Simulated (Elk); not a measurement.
# Magnetic state of Ni3Sn2S2 from several starts

Aim: find out whether Ni3Sn2S2 carries moments, and which collinear order costs least.

Method: PBEsol; all-electron APW+lo, Dirac cores, scalar-relativistic bands, in Elk 11.2.3 (patched build).

### 1. Starting point

Symmetry: R-3m, No. 166, trigonal system. Conventional cell: a = 5.459 Å, b = 5.459 Å, c = 13.169 Å, α = 90.00°, β = 90.00°, γ = 120.00°. Ni has 2 S at 2.22 Å nearest. Nearest to Sn lie 6 Ni at 2.70 Å and 6 S at 3.22 Å. Sn has 6 Ni at 2.73 Å and 2 S at 2.83 Å nearest. Nearest to S lie 3 Ni at 2.22 Å and 4 Sn at 2.83 to 3.22 Å. Farther neighbours and most contacts between anions are not listed.

### 2. Order 1, typed as ferro +++

The parallel start comes first: it fits the smallest cell, keeps the most symmetry and shows whether parallel moments form.

The last three numbers of an atom's line are a seed field in its sphere. It points against the wanted moment and shrinks by the factor reducebf each loop.

elk.in

```
tasks
  0

xctype
  22

reducebf
  0.5

epsengy
  1e-05

maxscl
  100

rgkmax
  7.0

nempty
  8

swidth
  0.003

lmaxi
  3

spinpol
  .true.

sppath
  './'

avec
  5.15843066133 2.97822133083 8.29502069205
  -5.15843066133 2.97822133083 8.29502069205
  0.00000000000 -5.95644266185 8.29502069205

atoms
  3
  'Ni.in'
  3
  0.0000000000 0.5000000000 0.5000000000   0.000000 0.000000 -0.050000
  0.5000000000 0.0000000000 0.5000000000   0.000000 0.000000 -0.050000
  0.5000000000 0.5000000000 0.0000000000   0.000000 0.000000 -0.050000
  'Sn.in'
  2
  0.5000000000 0.5000000000 0.5000000000   0.000000 0.000000 0.000000
  0.0000000000 0.0000000000 0.0000000000   0.000000 0.000000 0.000000
  'S.in'
  2
  0.2150000000 0.2150000000 0.2150000000   0.000000 0.000000 0.000000
  0.7850000000 0.7850000000 0.7850000000   0.000000 0.000000 0.000000

ngridk
  6 6 6
```

Run with:

```console
OMP_NUM_THREADS=4 elk
```

Numbers of over 12 decimals in the logs are rounded to 6 here.

The log of the run:

```text
Warning(init1): few empty states an atom for a second variation :    8.000000000
 they are its basis, with spin, DFT+U, afieldc (12 by default), in Hartree-Fock and RDMFT; 30 and more for pressures
Info(gndstate): no moment of its own; a second start begins; STATE.OUT holds the state before
Info(gndstate): the second start gave no lower state; one of another order, or behind a
 stronger field, isn't excluded
Warning(gndstate): core states of species 1 leak from the muffin-tin :   0.1028982021E-02
Warning(gndstate): core states of species 3 leak from the muffin-tin :   0.3061394350E-03

--- INFO.OUT ---
┌─────────────────────────┐
│ Elk code version 11.2.3 │
└─────────────────────────┘

All units are atomic (Hartree, Bohr, etc.)

┌─────────────────────────────────────────────────┐
│ Ground-state run starting from atomic densities │
└─────────────────────────────────────────────────┘

Lattice vectors :
   5.158430661       2.978221331       8.295020692
  -5.158430661       2.978221331       8.295020692
   0.000000000      -5.956442662       8.295020692

Reciprocal lattice vectors :
  0.6090210104      0.3516184443      0.2524882312
 -0.6090210104      0.3516184443      0.2524882312
 -0.1231638773E-16 -0.7032368886      0.2524882312

Unit cell volume      :    764.6158407
Brillouin zone volume :   0.3244115544

Muffin-tin inner radius fraction :   0.1000000000E-01

Nuclei treated as point charges

Species : 1 (Ni)
 parameters loaded from : Ni.in
 name : nickel
 nuclear charge    :   -28.00000000
 electronic charge :    28.00000000
 atomic mass :    106991.5231
 muffin-tin radius :    2.159075298
 number of radial points in muffin-tin :    993
 inner part over the whole radius :   0.9942039917E-02
 number on inner part of muffin-tin    :    699
 approximate nuclear radius :   0.7325707712E-04
 number of mesh points to nuclear radius :    337
 atomic positions (lattice), magnetic fields (Cartesian) :
  1 :   0.50000000  0.00000000  0.00000000    0.00000000  0.00000000 -0.05000000
  2 :   0.00000000  0.50000000  0.00000000    0.00000000  0.00000000 -0.05000000
  3 :   0.00000000  0.00000000  0.50000000    0.00000000  0.00000000 -0.05000000

Species : 2 (Sn)
 parameters loaded from : Sn.in
 name : tin
 nuclear charge    :   -50.00000000
 electronic charge :    50.00000000
 atomic mass :    216395.0922
 muffin-tin radius :    2.600000000
 number of radial points in muffin-tin :   1193
 inner part over the whole radius :   0.9914297220E-02
 number on inner part of muffin-tin    :    850
 approximate nuclear radius :   0.8828114845E-04
 number of mesh points to nuclear radius :    428
 atomic positions (lattice), magnetic fields (Cartesian) :
  1 :   0.00000000  0.00000000  0.00000000    0.00000000  0.00000000  0.00000000
  2 :   0.50000000  0.50000000  0.50000000    0.00000000  0.00000000  0.00000000

Species : 3 (S)
 parameters loaded from : S.in
 name : sulphur
 nuclear charge    :   -16.00000000
 electronic charge :    16.00000000
 atomic mass :    58450.91931
 muffin-tin radius :    1.979152356
 number of radial points in muffin-tin :    793
 inner part over the whole radius :   0.9827082281E-02
 number on inner part of muffin-tin    :    552
 approximate nuclear radius :   0.6195814986E-04
 number of mesh points to nuclear radius :    252
 atomic positions (lattice), magnetic fields (Cartesian) :
  1 :  -0.28500000 -0.28500000 -0.28500000    0.00000000  0.00000000  0.00000000
  2 :   0.28500000  0.28500000  0.28500000    0.00000000  0.00000000  0.00000000

Total number of atoms per unit cell :    7
Total muffin-tin volume :    338.6684211
 ratio of muffin-tin to unit cell volume :   0.4429262422

Spin treatment :
 spin-polarised
 global magnetic field (Cartesian) :    0.000000000       0.000000000       0.000000000
 collinear magnetisation in z-direction

Number of Bravais lattice symmetries :   12
Number of crystal symmetries         :   12
Crystal has inversion symmetry
Real symmetric eigensolver will be used

k-point grid :      6     6     6
k-point offset :    0.000000000       0.000000000       0.000000000
k-point set is reduced with full crystal symmetry group
Total number of k-points :       32

Muffin-tin radius times maximum |G+k| :    7.000000000
 using average radius
Maximum |G+k| for APW functions       :    3.133887889
Maximum (1/2)|G+k|²                   :    4.910626649
Maximum |G| for potential and density :    12.00000000
Constant for pseudocharge density :    8
 order of it for each species :   15  15  15
 order of it for pair densities of each species (exact exchange by exxq0 0: 15) :    9  13   6
Radial integration step length :    1

G-vector grid sizes :     40    40    40
Number of G-vectors :    22279

Maximum angular momentum used for
 APW functions            :    8
 outer part of muffin-tin :    6
 inner part of muffin-tin :    3

Total nuclear charge    :   -216.0000000
Total core charge       :    116.0000000
Total valence charge    :    100.0000000
Total excess charge     :    0.000000000
Total electronic charge :    216.0000000

Effective Wigner radius, rₛ :   0.9454392836

Number of empty states         :     56
Total number of valence states :    214
Total number of core states    :    116

Third-order local-orbitals added for an l without core states : T
Total number of local-orbitals :    110

Exchange-correlation functional :     22     0     0
 PBEsol, Phys. Rev. Lett. 100, 136406 (2008)
 gradient requirement :    1
 generalised gradient approximation (GGA)

Smearing type :    3
 Fermi-Dirac
Smearing width :   0.3000000000E-02
Effective electronic temperature (K) :    947.3250744

Mixing type :    3
 Broyden mixing, J. Phys. A: Math. Gen. 17, L317 (1984)

Kohn-Sham potential initialised from atomic data

┌──────────────────────────────┐
│ Self-consistent loop started │
└──────────────────────────────┘

┌─────────────────┐
│ Loop number : 1 │
└─────────────────┘

Energies :
 Fermi                       :     0.159211
 sum of occupied eigenvalues :     -10537.480058277
 electron kinetic            :      18444.940935776
 core electron kinetic       :      17456.317542463
 Coulomb                     :     -35590.885084880
 Coulomb potential           :     -28194.248085874
 nuclear-nuclear             :     -2138.4897792185
 electron-nuclear            :     -38765.816218701
 Hartree                     :      5313.4209130391
 Madelung                    :     -21493.761041944
 xc potential                :     -788.06527753408
 xc effective B-field        :    -0.24391987947746E-01
 external B-field            :      0.000000
 exchange                    :     -551.58730726837
 correlation                 :     -12.198857936842
[...]
xc effective B-field        :    -0.25768117671009E-01
 external B-field            :      0.000000
 exchange                    :     -551.46432218746
 correlation                 :     -12.197426133357
 electron entropic           :    -0.23845932691849E-02
 total energy                :     -17704.461612383
 (external B-field energy excluded from total)

Density of states at Fermi energy :    80.28872471
 (states/Hartree/unit cell)

Estimated indirect band gap :   0.2242292910E-02
 from k-point 2 to k-point 19
Estimated direct band gap   :   0.3966791869E-02
 at k-point 6

Charges :
 core                        :    116.0000000
 valence                     :    100.0000000
 interstitial                :    10.95240669
 muffin-tins (core leakage)
  species : 1 (Ni)
   atom 1                    :    27.34745489     (  0.1012633328E-02)
   atom 2                    :    27.34745489     (  0.1012633328E-02)
   atom 3                    :    27.34745489     (  0.1012633328E-02)
  species : 2 (Sn)
   atom 1                    :    47.74026852     (  0.7017584925E-04)
   atom 2                    :    47.77166492     (  0.7019834428E-04)
  species : 3 (S)
   atom 1                    :    13.74664760     (  0.3133272320E-03)
   atom 2                    :    13.74664760     (  0.3133272320E-03)
 total in muffin-tins        :    205.0475933
 total calculated charge     :    215.9950496
 total charge                :    216.0000000
 error                       :   0.4950429955E-02

Moments :
 interstitial                :  -0.2916943350
 muffin-tins
  species : 1 (Ni)
   atom 1                    :   0.5511542612
   atom 2                    :   0.5511542612
   atom 3                    :   0.5511542612
  species : 2 (Sn)
   atom 1                    :  -0.1204815169E-01
   atom 2                    :  -0.2442159763E-01
  species : 3 (S)
   atom 1                    :  -0.1070034823E-01
   atom 2                    :  -0.1070034823E-01
 total in muffin-tins        :    1.595592338
 total moment                :    1.303898003

RMS change in Kohn-Sham potential (target) :    3.947869538     (  0.1000000000E-05)
Absolute change in total energy (target)   :    5.271015841     (  0.1000000000E-04)

[... loops 3 to 38 left out ...]

┌──────────────────┐
│ Loop number : 39 │
└──────────────────┘

Energies :
 Fermi                       :     0.293506
 sum of occupied eigenvalues :     -10513.373392742
 electron kinetic            :      18434.366032121
 core electron kinetic       :      17457.146240392
 Coulomb                     :     -35580.711513766
 Coulomb potential           :     -28209.789620795
 nuclear-nuclear             :     -2138.4897792185
 electron-nuclear            :     -38729.542137009
 Hartree                     :      5287.3204024616
 Madelung                    :     -21475.816703369
 xc potential                :     -737.94980406822
 xc effective B-field        :    -0.88059438983757E-11
 external B-field            :      0.000000
 exchange                    :     -550.03816377262
 correlation                 :     -12.182943047529
 electron entropic           :    -0.30256268907604E-02
 total energy                :     -17708.569614092
 (external B-field energy excluded from total)

Density of states at Fermi energy :    99.19304159
 (states/Hartree/unit cell)

Estimated indirect band gap :   0.1897272211E-02
 from k-point 18 to k-point 5
Estimated direct band gap   :   0.7351867787E-02
 at k-point 5

Charges :
 core                        :    116.0000000
 valence                     :    100.0000000
 interstitial                :    11.67339902
 muffin-tins (core leakage)
  species : 1 (Ni)
   atom 1                    :    26.80591452     (  0.1028982021E-02)
   atom 2                    :    26.80591452     (  0.1028982021E-02)
   atom 3                    :    26.80591452     (  0.1028982021E-02)
  species : 2 (Sn)
   atom 1                    :    48.12075866     (  0.6670077805E-04)
   atom 2                    :    48.13795431     (  0.6685837434E-04)
  species : 3 (S)
   atom 1                    :    13.82507222     (  0.3061394368E-03)
   atom 2                    :    13.82507222     (  0.3061394368E-03)
 total in muffin-tins        :    204.3266010
 total calculated charge     :    215.9951288
 total charge                :    216.0000000
 error                       :   0.4871169981E-02

Moments :
 interstitial                :   0.3355322128E-05
 muffin-tins
  species : 1 (Ni)
   atom 1                    :  -0.1042581815E-04
   atom 2                    :  -0.1042581815E-04
   atom 3                    :  -0.1042581815E-04
  species : 2 (Sn)
   atom 1                    :   0.4413282699E-06
   atom 2                    :   0.3996509920E-06
  species : 3 (S)
   atom 1                    :  -0.4152042044E-06
   atom 2                    :  -0.4152042044E-06
 total in muffin-tins        :  -0.3126688359E-04
 total moment                :  -0.2791156146E-04

RMS change in Kohn-Sham potential (target) :   0.9467943944E-07 (  0.1000000000E-05)
Absolute change in total energy (target)   :   0.4119574442E-05 (  0.1000000000E-04)

Convergence targets achieved

┌──────────────────┐
│ Loop number : 40 │
└──────────────────┘

Energies :
 Fermi                       :     0.293506
 sum of occupied eigenvalues :     -10513.373392810
 electron kinetic            :      18434.366032293
 core electron kinetic       :      17457.146240380
 Coulomb                     :     -35580.711513988
 Coulomb potential           :     -28209.789620559
 nuclear-nuclear             :     -2138.4897792185
 electron-nuclear            :     -38729.542137696
 Hartree                     :      5287.3204029261
 Madelung                    :     -21475.816703709
 xc potential                :     -737.94980454444
 xc effective B-field        :    -0.87297432540042E-11
 external B-field            :      0.000000
 exchange                    :     -550.03816379767
 correlation                 :     -12.182943047792
 electron entropic           :    -0.30256268558813E-02
 total energy                :     -17708.569614168
 (external B-field energy excluded from total)

Density of states at Fermi energy :    99.19304037
 (states/Hartree/unit cell)

Estimated indirect band gap :   0.1897274077E-02
 from k-point 18 to k-point 5
Estimated direct band gap   :   0.7351870173E-02
 at k-point 5

Charges :
 core                        :    116.0000000
 valence                     :    100.0000000
 interstitial                :    11.67339901
 muffin-tins (core leakage)
  species : 1 (Ni)
   atom 1                    :    26.80591453     (  0.1028982021E-02)
   atom 2                    :    26.80591453     (  0.1028982021E-02)
   atom 3                    :    26.80591453     (  0.1028982021E-02)
  species : 2 (Sn)
   atom 1                    :    48.12075865     (  0.6670077825E-04)
   atom 2                    :    48.13795430     (  0.6685837358E-04)
  species : 3 (S)
   atom 1                    :    13.82507222     (  0.3061394350E-03)
   atom 2                    :    13.82507222     (  0.3061394350E-03)
 total in muffin-tins        :    204.3266010
 total calculated charge     :    215.9951288
 total charge                :    216.0000000
 error                       :   0.4871169978E-02

Moments :
 interstitial                :   0.3339736139E-05
 muffin-tins
  species : 1 (Ni)
   atom 1                    :  -0.1037995861E-04
   atom 2                    :  -0.1037995861E-04
   atom 3                    :  -0.1037995861E-04
  species : 2 (Sn)
   atom 1                    :   0.4389932905E-06
   atom 2                    :   0.3980527440E-06
  species : 3 (S)
   atom 1                    :  -0.4151967791E-06
   atom 2                    :  -0.4151967791E-06
 total in muffin-tins        :  -0.3113322335E-04
 total moment                :  -0.2779348721E-04

┌──────────────────────────────┐
│ Self-consistent loop stopped │
└──────────────────────────────┘

Warning : core states of species 1 leak from the muffin-tin :   0.1028982021E-02

Warning : core states of species 3 leak from the muffin-tin :   0.3061394350E-03

Wrote STATE.OUT
```

Run time: 13 min. Hardware: 4 threads of Arm Neoverse V2, shared host; peak memory 0.72 GiB; 49 min of CPU time.

The moments died away, and this build then starts once more from a stronger push, within the same count of loops. That gave no lower state.

The spin moment in the muffin-tin sphere vanishes on all atoms.

This step gave:

```
final state : non-magnetic
```

After 40 cycles the seed has died away: no moment is left.

[end of part 1 of 2]

[Logs and program files are shortened in this print: banners, set-up blocks, solver, clock and traceback lines can be left out without a mark of their own.]

[Logs are printed without paths, hosts, clocks, repeated set-up lines and the standing remarks that a program may print on its own settings, such as how far it seeks lower states.]

[Hosts, paths, dates, database ids (printed as entryN), source tags and the programs' standing remarks are cut or masked in the printed files.]

[Where a cell is said to come from a database of computed structures, the database is the Materials Project.]
